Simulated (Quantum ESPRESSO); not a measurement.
# Hole masses along [110] in cubic SiC from the k·p constants L, M and N

A model of holes in a thin layer of cubic SiC needs the valence bands along the layer normal, whatever direction that is. Without spin-orbit coupling, three constants fix the curvature of the threefold band top in every direction. Which constants follow from the hole masses along [100] and [111], and what masses do they give along [110]?

The masses below are computed, as curvatures from finite differences near Γ. Starting structures of one or more of the runs came from the Crystallography Open Database.

| quantity | symbol | value | unit | origin |
| --- | --- | --- | --- | --- |
| hole mass along [100], single band | m_s^100 | 0.369 | m₀ | computed [1] |
| hole mass along [100], twofold band | m_d^100 | 0.586 | m₀ | computed [1] |
| hole mass along [111], single band | m_s^111 | 0.204 | m₀ | computed [1] |
| hole mass along [111], twofold band | m_d^111 | 1.63 | m₀ | computed [1] |
| fundamental gap, indirect, from the Γ point to the X point (context) | E_g | 1.24 | eV | computed [1] |
| measured gap of the crystal, as context (indirect gap) | E_g^exp | 2.4 | eV | measured [2] |

[1] Computed: Quantum ESPRESSO 7.5, DFT PBEsol, scalar-relativistic, plane waves, GBRV ultrasoft pseudopotentials.

[2] Measured: "Insight into the structural, elastic and electronic properties of a new orthorhombic 6O-SiC polytype" (2020, PubMed Central 7200658); literature value; measurement temperature and method not stated.

## A student's solution, with a mistake in it

In the basis x, y, z, with hole energies counted downwards in units of ħ²/2m₀, the matrix has the elements

H_xx = L k_x² + M (k_y² + k_z²), H_xy = N k_x k_y

and their cyclic partners. Along [100] it is diagonal with L, M, M, so the single band gives L and the twofold band gives M:

L = m₀/m_s¹⁰⁰ = 1/0.369 = 2.710

M = m₀/m_d¹⁰⁰ = 1/0.586 = 1.706

Along [111] the single band has (L + 2M + 2N)/3 and the twofold band (L + 2M − N)/3. Their difference is N:

N = m₀/m_s¹¹¹ − m₀/m_d¹¹¹ = 1/0.204 − 1/1.63 = 4.288

Along [110] the inverse masses are then

state (1,1,0): L + M + N = 2.710 + 1.706 + 4.288 = 8.704

state (1,−1,0): (L + M − N)/2 = (2.710 + 1.706 − 4.288)/2 = 0.0640

state (0,0,1): M = 1.706

The lightest hole along [110] therefore has a mass of about 0.11 m₀.

## Tutor's comments: the trace does not depend on direction

The three constants are right, but the first value along [110] is not. The sum of the diagonal elements is (L + 2M)k² for any direction of **k**, so the three inverse masses must always add up to L + 2M. The data obey this rule:

along [100]: L + 2M = 2.710 + 2 × 1.706 = 6.122

along [111]: m₀/m_s¹¹¹ + 2m₀/m_d¹¹¹ = 1/0.204 + 2/1.63 = 6.129

The difference of 0.007 lies within the rounding of the masses. The student's 8.704 exceeds the whole trace by itself, although the other two values are positive.

## The components of k along [110]

The matrix comes from second-order k·p theory. Terms linear in k vanish by crystal symmetry together with time reversal, and cubic symmetry leaves three independent constants in second order. The free-electron term is absorbed in L and M.

A vector of length k along [110] has k_x = k_y = k/√2 and k_z = 0. Hence k_x², k_y² and k_x k_y are all k²/2, and

H_xx = H_yy = (L + M)k²/2, H_xy = Nk²/2, H_zz = Mk²

The states (1,1,0) and (1,−1,0) take the sum and the difference of the first two expressions. The student kept the factor 1/2 for one of them and dropped it for the other. The corrected line is

m₀/m_a = (L + M + N)/2 = (2.710 + 1.706 + 4.288)/2 = 4.352

m_a = m₀/4.352 = 0.230 m₀

The other two lines stand: m₀/m_b = 0.0640 for (1,−1,0) and m₀/m_c = 1.706 for (0,0,1). The mass m_c equals the twofold mass along [100], 0.586 m₀, while m_b is roughly 16 m₀.

## The same constants in Luttinger's form

Programs that include spin-orbit coupling usually ask for Luttinger parameters. For a strong splitting at unchanged gaps, the constants imply

γ₁ = (L + 2M)/3 = (2.710 + 2 × 1.706)/3 = 2.04

γ₂ = (L − M)/6 = (2.710 − 1.706)/6 = 0.167

γ₃ = N/6 = 4.288/6 = 0.715

Isotropic bands would need γ₂ = γ₃, so these bands are strongly warped.

| step | symbol | value | unit |
| --- | --- | --- | --- |
| parameter L | L | 2.710 | – |
| parameter M | M | 1.706 | – |
| parameter N | N | 4.288 | – |
| trace along [100] | tr_100 | 6.122 | – |
| trace along [111] | tr_111 | 6.129 | – |
| inverse mass along [110], state (1,1,0) | m_0/m_a | 4.352 | – |
| inverse mass along [110], state (1,−1,0) | m_0/m_b | 0.0640 | – |
| inverse mass along [110], state (0,0,1) | m_0/m_c | 1.706 | – |
| mass of the state (1,1,0) | m_a | 0.230 | m₀ |
| Luttinger γ₁ that these constants imply for strong spin-orbit splitting at unchanged gaps | γ_1 | 2.04 | – |
| γ₂ | γ_2 | 0.167 | – |
| γ₃ | γ_3 | 0.715 | – |

## Comparison with the computed bands along [110]

The reference values are curvatures of the bands computed along [110] at the same level of theory. They were not used to find L, M and N, and the bands were matched by order.

| quantity | by hand | reference | unit | hand value less reference |
| --- | --- | --- | --- | --- |
| inverse mass along [110], state (1,−1,0) | 0.0640 | 0.0654 (a) | – | −0.0014 (−2.1 %) |
| inverse mass along [110], state (0,0,1) | 1.706 | 1.71 (a) | – | −0.0040 (−0.2 %) |
| inverse mass along [110], state (1,1,0) | 4.352 | 4.35 (a) | – | +0.0020 (+0.0 %) |

(a) Full calculation, as in [1].

All three values agree within rounding. For the heavy band this has to be judged on the inverse mass, which is a small difference of large terms. Half a unit in the last digit of m_s¹¹¹ changes m₀/m_s¹¹¹ by about 0.01 and m₀/m_b by about 0.006, a tenth of its value and more than the miss of 0.0014.

A better route to this mass avoids the light masses. Since 3m₀/m_d¹¹¹ = L + 2M − N,

m₀/m_b = (3m₀/m_d¹¹¹ − M)/2

and the rounding of m_d¹¹¹ then contributes only about 0.003.

Symmetry makes the matrix exact to second order in k. The agreement therefore shows that the computed curvatures are consistent and the finite-difference steps short enough; it does not test the functional.

## How far the masses hold for the real crystal

The computed indirect gap is 1.24 eV, against a measured literature value of 2.4 eV whose temperature and method are not stated. This gap, from Γ to X, does not itself enter the k·p sums, which contain energy separations at Γ. Semilocal functionals tend to make those too small as well, so the real masses are likely larger. L and M are of like size, so no single conduction state dominates, and the masses cannot be corrected by scaling with one gap.

The heavy band is the most exposed. In the hole picture the free electron contributes −1 to its inverse mass, and the couplings to other states contribute a sum only slightly above 1. A change of 5 % in that sum would shift m₀/m_b by about 0.05, nearly its whole value. The 16 m₀ is thus a property of this calculation, and for the real crystal it says only that the band is very flat.

Spin-orbit coupling splits the top into a fourfold and a twofold level. The masses along [110] apply only at energies above that splitting, which is small in SiC because both atoms are light. Closer to the top, the Luttinger form is the proper one.

## Use in a thin layer

Take a layer with its normal along [110] and hard walls a distance w apart. The first level of each band has k = π/w, so its confinement energy is proportional to the inverse mass. The spacing between the first levels of the heavy band and the (0,0,1) band is proportional to 1.706 − 0.0640, or about 1.6. An error of 0.1 in m₀/m_b, larger than m₀/m_b itself, changes this spacing by only about 6 %, which a first layer design can bear. A density of states or a mobility that depends on m_b itself cannot bear it.

The spacing must also be large against the spin-orbit splitting, which calls for layers a few nanometres thick. There k is about 0.1 Å⁻¹, beyond the steps of one to a few hundredths of an inverse ångström used for the masses. Terms in k⁴ should then be checked on the full bands, first of all for the heavy band, whose k² term is so small.

Wall times in the study that this comes from, which may hold more runs than are used here (Quantum ESPRESSO's pw.x, PBEsol, SiC, 2 atoms, cutoff 45 Ry), all on 3 MPI ranks of Intel Xeon at 2.80GHz (Skylake/Cascade Lake), shared host:

| run | k-mesh | wall time |
| --- | --- | --- |
| cell relaxation | 8×8×8 | 6.8 s |
| SCF | 8×8×8 | 3 s |
| bands at fixed density | – | 4.1 s |

Each time is that of one step. Some steps read the files of earlier runs, which need not all be listed here.
